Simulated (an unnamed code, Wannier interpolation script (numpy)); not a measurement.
# SbAs: Hall response under strain, part 2 of 2

How sensitive is the Hall response of SbAs to the lattice?

unnamed code; PBE, plane waves, spinors with spin–orbit coupling; Wannier interpolation.

So far, spin Hall conductivity: step 4 (interpolation on dense meshes) 584.

## (7) Sums over the zone

Level of this step: Wannier interpolation of PBE plane-wave DFT on spinors with spin-orbit coupling, PAW potentials; rigid bands, intrinsic parts (Wannier interpolation script (numpy)).

The script again builds its own model from the overlaps and sums it.

The input, berry.in:

```
seed = w
model = projections
fermi_energy = 9.82107
temperature = 100
threads = 4
electrons = 10
meshes = 28 28 28  64 64 64  96 96 96
reduce_mesh = true
outer_window = -3.85 18.29
frozen_window = -3.85 11.07
subspace_iterations = 15
spread_steps = 150
start = atomic
broadening = 0.05
plane = -0.5 -0.0 -0.5  1 0 0  0 0 1
plane_points = 61
node_window = 0.2
node_mesh = 14
bands_file = bands.tsv
path = 0 0 0  0.5 0.5 0.5  0.77423847 0.22576153 0.5  0.5 -0.22576153 0.22576153  0.5 -0 0  0 0 0
check_window = 1.25
```

Launch:

```console
> python berry.py berry.in
```

Numbers of over 12 decimals in the logs are rounded to 6 here.

What it wrote:

```text
Wannier interpolation of Berry-phase quantities

 bands 50, functions 16, k-points 64 (4 4 4), neighbours 8
 states in the outer window: 18 to 28; frozen: 10 to 14
 subspace: Omega_I = 22.6151 A^2 after 15 iterations; least singular value of the projections 5.06e-01; spread descent 79 steps; share on the trial orbitals 0.9975
 total spread 28.3398 A^2
   n      centre (A)                     spread (A^2)
   1    0.0000   -0.0419    1.9880     1.7450
   2    0.0000   -0.0419    1.9880     1.7450
   3    0.0000   -0.5585    3.0738     1.7291
   4    0.0000   -0.5585    3.0738     1.7291
   5    0.0000   -0.0774    2.7329     2.5123
   6    0.0000   -0.0774    2.7329     2.5123
[...]
sums are averaged over 12 operations of the point group (6 with time reversal)
 Fermi level of the model for 10 electrons at 100 K: 9.9714 eV (+150 meV from the typed one)

 bands on the path within 1.25 eV of the Fermi level: miss against the run's own, r.m.s. 48.3 meV, largest 247 meV (414 levels)
 model ready after 5 s

 anomalous Hall conductivity at the Fermi level (S/cm)
   mesh            T = 0: yz          zx          xy    |  T: yz          zx          xy       seconds   points summed
   28   28   28          0.0         0.0         0.0  |         0.0         0.0         0.0       3.9     21952
   64   64   64          0.0         0.0         0.0  |         0.0         0.0         0.0       4.5     26688
   96   96   96          0.0         0.0         0.0  |         0.0         0.0         0.0      14.9     84032
 mesh 28 28 28: spin Hall z:xy x:yz y:zx     195.2     174.4     -34.1; orbital    -196.8    -438.9     238.2; Nernst   0.000   0.000   0.000
 mesh 64 64 64: spin Hall z:xy x:yz y:zx     209.4     157.0     -74.4; orbital    -195.0    -450.1     234.4; Nernst   0.000   0.000   0.000
 mesh 96 96 96: spin Hall z:xy x:yz y:zx     198.1     167.3     -55.5; orbital    -195.7    -445.9     235.6; Nernst   0.000   0.000   0.000
 largest part removed by the averaging on the shifted mesh 28 28 28 (noise of model and mesh): ahc 13, shc 67, ohc 18

 at the Fermi level, T = 100 K: states below 10.000, density of states 0.469 /eV a cell
[...]
plasma energies xx yy zz (eV):    3.408    3.408    3.289
[...]
spin Hall conductivity ((hbar/e) S/cm); rows current, columns field
   x        -6.7        0.0        0.0
             0.0        6.7      167.3
             0.0       55.5        0.0
   y         0.0        6.7     -167.3
             6.7        0.0        0.0
           -55.5        0.0        0.0
   z         0.0      198.1        0.0
          -198.1        0.0        0.0
             0.0        0.0        0.0
 orbital (atom-centred) Hall conductivity ((hbar/e) S/cm); rows current, columns field
   x        79.3        0.0        0.0
             0.0      -79.3     -445.9
             0.0     -235.6        0.0
   y         0.0      -79.3      445.9
           -79.3        0.0        0.0
           235.6        0.0        0.0
   z         0.0     -195.7        0.0
           195.7        0.0        0.0
             0.0        0.0        0.0
 Berry curvature dipole D_ab:   0.0000  -0.0727   0.0000   0.0727   0.0000   0.0000   0.0000   0.0000   0.0000

[...]
curvature map on 61 x 61 points: largest |Omega| x y z (A^2)       58.7       66.6       56.4

 touching points of neighbouring bands within 0.2 eV: 3 found (0 s; the search isn't exhaustive)
    k (fractional)              lower band  E-EF (eV)  Chern number
   0.0865   0.0865   0.4397       11      -0.126 line or unresolved
  -0.1253  -0.1253  -0.4106       11       0.057 line or unresolved
  -0.1293  -0.1293  -0.4076        9      -0.153 line or unresolved

 done after 30 s
```

Elapsed: 30 s, on 4 threads of Intel Xeon Platinum 8488C (Sapphire Rapids), shared host; peak memory 0.15 GiB; 1.7 min of CPU time.

Counting electrons on the dense mesh moves the Fermi energy by +150 meV from the typed one; the mesh and smearing of the self-consistent run and the miss of the model all enter. All sums of the script use the moved value.

The model follows the run's bands within 1.25 eV of the Fermi energy to 48 meV r.m.s. and 247 meV at worst, inside the 50 and 400 meV that were set as limits.

On the meshes from coarse to fine the spin Hall component z:xy at 100 K reads 195, 209 and 198 (hbar/e) S/cm. The last step changes it by about 6 %.

## (8) SCF on spinors, the unnamed code

The cell is changed (volume strain -0.060, counted from the unstrained cell), and the chain is run anew.

The cell differs from the one that the last finished run ended in (a 4.499 → 4.306 Å, b 4.499 → 4.306 Å, c 4.499 → 4.306 Å, α 52.6 → 55.1°, β 52.6 → 55.1°, γ 52.6 → 55.1°).

The input, input.yaml:

```yaml
crystal:
  lattice:
    - [1.99121852, 1.14963055, 3.64072415]
    - [-1.99121852, 1.14963055, 3.64072415]
    - [0.0, -2.29926109, 3.64072415]
  atoms:
    - { symbol: Sb, position: [0.22909841, 0.22909841, 0.22909841] }
    - { symbol: As, position: [0.77089959, 0.77089959, 0.77089959] }
kpoints:
  mp_grid: { grid: [6, 6, 6] }
  band_path:
    path:
      - [0.0, 0.0, 0.0]
      - [0.5, 0.5, 0.5]
      - [0.7668596443, 0.2331403557, 0.5]
      - [0.5000000002, -0.2331403562, 0.2331403557]
      - [0.5000000003, 0.0, 4.0e-10]
      - [0.0, 0.0, 0.0]
    npoints: 15
scf:
  occupations: { method: fermi_dirac, width: 0.05 }
  n_extra_bands: 8
  max_iter: 120
hamiltonian:
  xc: pbe
magnetization:
  noncollinear: true
  spin_orbit: true
output:
  write_bands: true
  eigenvalues: true
checkpoint:
  write: ck
```

Launch:

```console
> dft run input.yaml --threads 4 --pin off --max-ram 9216MiB --backend cpu --events-out ev --progress --plain --runs-dir out
```

What it wrote:

```text
[...]
Crystal: 2 atoms, lattice volume = 50.005 Å³
Basis set: ecut = 420 eV, 991 PW (Γ)
Bands: 38, of which v1, the nominal top of the filled ones, is band 30 counted from 1 (29 counted from 0)
Symmetry: 6 space group operations + 6 with time reversal
[...]
k-points: 32 of 216 (time reversal used)
Projection manifold: j_resolved (fully-relativistic pseudo-atomic orbitals)
[...]
k-point 0: bands = [... 26 lower, 8.8809, 8.8809, 9.1188, 9.1188, 12.7099, 12.7099, 13.6952, 13.6952, ... 4 higher]
  k-point 1: bands = [... 26 lower, 8.7782, 8.8125, 9.2129, 9.2911, 12.6302, 12.6306, 13.1256, 13.2874, ... 4 higher]
  k-point 2: bands = [... 26 lower, 8.5147, 8.5303, 9.7906, 9.9215, 11.4245, 11.6293, 11.9588, 12.0116, ... 4 higher]
  k-point 31: bands = [... 26 lower, 9.4304, 9.4304, 10.3600, 10.3600, 11.3621, 11.3621, 11.7257, 11.7257, ... 4 higher]
[key lines of the parts left out:]
SCF converged after 8 iterations
Magnetization: |M| = 0.0000 μB,  M = (+0.0000, +0.0000, +0.0000) μB
Free energy (F): -11343.147522 eV
Fermi energy:    10.943956 eV
```

The job ended after 5.8 s (4 threads; peak memory 0.63 GiB).

This step gave:

```yaml
fermi_energy: 10.94 eV
```

The run, held to time reversal, converged; its Fermi energy lies at 10.94 eV on this program's zero.

## (9) The Wannier set

The Wannier step is made anew for this run.

Trial orbitals: Sb 5s, Sb 5p, As 4s and As 4p (16 spinor functions). The windows are counted from the Fermi energy of the run before: outer to 11.2 eV above it, frozen to 0.7 eV.

input.yaml, the sections that differ from step 8:

```yaml
kpoints:
  mp_grid: { grid: [6, 6, 6] }
checkpoint:
  read: ck
output:
  wannier:
    kmesh: [4, 4, 4]
    projections:
      - { species: Sb, l: s, shell: 5 }
      - { species: Sb, l: p, shell: 5 }
      - { species: As, l: s, shell: 4 }
      - { species: As, l: p, shell: 4 }
    seedname: w
    disentanglement: { window: [-3.36, 22.15], frozen_window: [-3.36, 11.62] }
# crystal, scf, hamiltonian, magnetization: as in step 8
```

What it wrote:

```text
[...]
Crystal: 2 atoms, lattice volume = 50.005 Å³
Basis set: ecut = 420 eV, 991 PW (Γ)
Bands: 38, of which v1, the nominal top of the filled ones, is band 30 counted from 1 (29 counted from 0)
Symmetry: 6 space group operations + 6 with time reversal
[...]
k-points: 32 of 216 (time reversal used)
Projection manifold: j_resolved (fully-relativistic pseudo-atomic orbitals)
[...]
k-point 0: bands = [... 26 lower, 8.8809, 8.8809, 9.1188, 9.1188, 12.7098, 12.7098, 13.6952, 13.6952, ... 4 higher]
  k-point 1: bands = [... 26 lower, 8.7782, 8.8125, 9.2129, 9.2911, 12.6302, 12.6306, 13.1256, 13.2874, ... 4 higher]
  k-point 2: bands = [... 26 lower, 8.5146, 8.5302, 9.7906, 9.9215, 11.4246, 11.6294, 11.9588, 12.0116, ... 4 higher]
  k-point 31: bands = [... 26 lower, 9.4304, 9.4304, 10.3600, 10.3600, 11.3621, 11.3621, 11.7257, 11.7257, ... 4 higher]
[key lines of the parts left out:]
SCF converged after 3 iterations
Magnetization: |M| = 0.0000 μB,  M = (+0.0000, +0.0000, +0.0000) μB
Free energy (F): -11343.147522 eV
Fermi energy:    10.943949 eV
```

Elapsed: 8.8 s, on 4 threads; peak memory 0.61 GiB; 30 s of CPU time.

The run wrote the overlaps, projections and energies for the next step.

## (10) Sums over the zone

The script again builds its own model from the overlaps and sums it.

The input, berry.in:

```
seed = w
model = projections
fermi_energy = 10.94396
temperature = 100
threads = 4
electrons = 10
meshes = 28 28 28  64 64 64  96 96 96
reduce_mesh = true
outer_window = -3.36 19.56
frozen_window = -3.36 11.87
subspace_iterations = 15
spread_steps = 150
start = atomic
broadening = 0.05
plane = -0.0 -0.5 -0.5  0 1 0  0 0 1
plane_points = 61
node_window = 0.2
node_mesh = 14
bands_file = bands.tsv
path = 0 0 0  0.5 0.5 0.5  0.76685964 0.23314036 0.5  0.5 -0.23314036 0.23314036  0.5 0 4e-10  0 0 0
check_window = 0.92
```

Launch:

```console
> python berry.py berry.in
```

What it wrote:

```text
Wannier interpolation of Berry-phase quantities

 bands 50, functions 16, k-points 64 (4 4 4), neighbours 8
 states in the outer window: 18 to 28; frozen: 10 to 14
 subspace: Omega_I = 22.4625 A^2 after 15 iterations; least singular value of the projections 4.78e-01; spread descent 75 steps; share on the trial orbitals 0.9975
 total spread 28.1329 A^2
   n      centre (A)                     spread (A^2)
   1    0.0000   -0.5534    2.9109     1.7141
   2    0.0000   -0.5534    2.9109     1.7141
   3    0.0000   -0.0409    1.8218     1.7363
   4    0.0000   -0.0409    1.8218     1.7363
   5    0.0000   -0.0804    2.5743     2.4969
   6    0.0000   -0.0804    2.5743     2.4969
[...]
sums are averaged over 12 operations of the point group (6 with time reversal)
 Fermi level of the model for 10 electrons at 100 K: 10.9200 eV (-24 meV from the typed one)

 bands on the path within 0.92 eV of the Fermi level: miss against the run's own, r.m.s. 37.1 meV, largest 219 meV (298 levels)
 model ready after 5 s

 anomalous Hall conductivity at the Fermi level (S/cm)
   mesh            T = 0: yz          zx          xy    |  T: yz          zx          xy       seconds   points summed
   28   28   28          0.0         0.0         0.0  |         0.0         0.0         0.0       3.4     21952
   64   64   64          0.0         0.0         0.0  |         0.0         0.0         0.0       4.2     26688
   96   96   96          0.0         0.0         0.0  |         0.0         0.0         0.0      13.0     84032
 mesh 28 28 28: spin Hall z:xy x:yz y:zx     489.8     231.7     -17.4; orbital    -358.5    -688.2      96.3; Nernst   0.000   0.000   0.000
 mesh 64 64 64: spin Hall z:xy x:yz y:zx     600.0     257.4     -20.0; orbital    -347.2    -665.5      98.3; Nernst   0.000   0.000   0.000
 mesh 96 96 96: spin Hall z:xy x:yz y:zx     548.7     267.0      39.1; orbital    -351.2    -669.0      99.7; Nernst   0.000   0.000   0.000
 largest part removed by the averaging on the shifted mesh 28 28 28 (noise of model and mesh): ahc 21, shc 134, ohc 28

 at the Fermi level, T = 100 K: states below 10.000, density of states 0.324 /eV a cell
[...]
plasma energies xx yy zz (eV):    2.925    2.925    2.660
[...]
spin Hall conductivity ((hbar/e) S/cm); rows current, columns field
   x       -11.6        0.0        0.0
             0.0       11.6      267.0
             0.0      -39.1        0.0
   y         0.0       11.6     -267.0
            11.6        0.0        0.0
            39.1        0.0        0.0
   z         0.0      548.7        0.0
          -548.7        0.0        0.0
             0.0        0.0        0.0
 orbital (atom-centred) Hall conductivity ((hbar/e) S/cm); rows current, columns field
   x       220.8        0.0        0.0
             0.0     -220.8     -669.0
             0.0      -99.7        0.0
   y         0.0     -220.8      669.0
          -220.8        0.0        0.0
            99.7        0.0        0.0
   z         0.0     -351.2        0.0
           351.2        0.0        0.0
             0.0        0.0        0.0
 Berry curvature dipole D_ab:   0.0000  -0.1484   0.0000   0.1484   0.0000   0.0000   0.0000   0.0000   0.0000

[...]
curvature map on 61 x 61 points: largest |Omega| x y z (A^2)       61.9       73.9       43.5

 touching points of neighbouring bands within 0.2 eV: 18 found (1 s; the search isn't exhaustive)
    k (fractional)              lower band  E-EF (eV)  Chern number
  -0.2233  -0.3385  -0.2251        9       0.039 line or unresolved
  -0.3385  -0.2234  -0.2251        9       0.039 line or unresolved
   0.3762   0.1351   0.1363        9       0.091 line or unresolved
   0.1350   0.3762   0.1362        9       0.091 line or unresolved
   0.1565   0.1565   0.3689        9       0.169 line or unresolved
   0.1337   0.3789   0.1339       11       0.182 line or unresolved
   0.3789   0.1336   0.1338       11       0.182 line or unresolved
   0.0995   0.0995   0.4044       11       0.033 line or unresolved
   0.4938  -0.0204  -0.0655       11      -0.146 line or unresolved
  -0.0204   0.4938  -0.0655       11      -0.146 line or unresolved
  -0.0642   0.4903  -0.0190       11      -0.155       -1
   0.4903  -0.0642  -0.0190       11      -0.155       +1
  -0.0216  -0.0674   0.4974       11      -0.136 line or unresolved
  -0.0674  -0.0216   0.4974       11      -0.136 line or unresolved
   0.0533   0.1006   0.4786       11       0.028 line or unresolved
   0.1006   0.0533   0.4786       11       0.028 line or unresolved
   0.1081   0.4816   0.0605       11       0.044 line or unresolved
   0.4816   0.1081   0.0605       11       0.044 line or unresolved

 done after 27 s
```

Wall time 28 s (4 threads); peak memory 0.15 GiB; 97 s of CPU time.

Counting electrons on the dense mesh moves the Fermi energy by -24 meV from the typed one; the mesh and smearing of the self-consistent run and the miss of the model all enter. All sums of the script use the moved value.

The model follows the run's bands within 0.92 eV of the Fermi energy to 37 meV r.m.s. and 219 meV at worst, inside the 50 and 400 meV that were set as limits.

On the meshes from coarse to fine the spin Hall component z:xy at 100 K reads 490, 600 and 549 (hbar/e) S/cm. The last step changes it by about 9 %.

## (11) Trends

```
                 run  spin Hall conductivity ((hbar/e) S/cm)  miss along the path near the Fermi energy, r.m.s. (eV)  core-minutes
          unstrained                                     584                                                  0.0328           2.7
 axial strain +0.040                                     198                                                  0.0483           3.0
volume strain -0.060                                     549                                                  0.0371           2.8
```

The runs together, line z:xy. Table of spin Hall conductivity, z:xy by shift of the Fermi energy, zero at the neutral filling; values in (hbar/e) S/cm:

```
shift of the Fermi energy (eV)  unstrained  axial strain +0.040  volume strain -0.060
                         -1.50         101                  571                 -32.8
                         -1.35        16.3                  384                  27.9
                         -1.20        74.8                  176                  77.2
                         -1.05         102                  175                   112
                         -0.95         119                  184                   132
                         -0.80         153                  203                   158
                         -0.65         160                  216                   182
                         -0.50         162                  178                   143
                         -0.35         148                  173                   164
                         -0.20         243                  119                   243
                         -0.05         453                  176                   439
                          0.00         584                  198                   549
                          0.05         749                  227                   717
                          0.20        1070                  390                  1052
                          0.35         820                  814                   953
                          0.50         577                  938                   619
                          0.65         492                  732                   488
                          0.80         643                  578                   390
                          0.95         486                  642                   354
                          1.05         390                  658                   292
                          1.20         176                  389                  46.1
                          1.35        -120                  125                  -236
                          1.50        -322                 -152                  -378
```

The three components z:xy, x:yz and y:zx, in (ħ/e) S/cm:

```
                 run  z:xy  x:yz  y:zx
          unstrained   584   286    88
 axial strain +0.040   198   167   -56
volume strain -0.060   549   267    39
```

## (12) Outcome

```yaml
spin_hall_conductivity_z_xy_unstrained: 584 (hbar/e) S/cm
spin_hall_conductivity_z_xy_axial_strain_plus_0p040: 198 (hbar/e) S/cm
spin_hall_conductivity_z_xy_volume_strain_minus_0p060: 549 (hbar/e) S/cm, in doubt
```

In words: The component that moves most, z:xy, spans 198 to 584 (ħ/e) S/cm over the 3 runs whose values stand. Atoms moved with the cell and were not relaxed. In doubt for volume strain -0.060: the spin Hall value (not converged in the mesh). Axial strain changes the main axis by the stated share at fixed volume. Only the intrinsic part is computed; wherever there are carriers, scattering adds side-jump and skew parts of either sign. The cell comes from a database of computed structures and need not be a phase that has been made.

[Logs and program files are shortened in this print: banners, set-up blocks, solver, clock and traceback lines can be left out without a mark of their own.]

[Logs are printed without paths, hosts, clocks, repeated set-up lines and the standing remarks that a program may print on its own settings, such as how far it seeks lower states.]

[Hosts, paths, dates, database ids (printed as entryN), source tags and the programs' standing remarks are cut or masked in the printed files.]

[Where a cell is said to come from a database of computed structures, the database is the Materials Project.]

[Lattice constants of own cells that a recipe calls measured were typed without a cited source.]
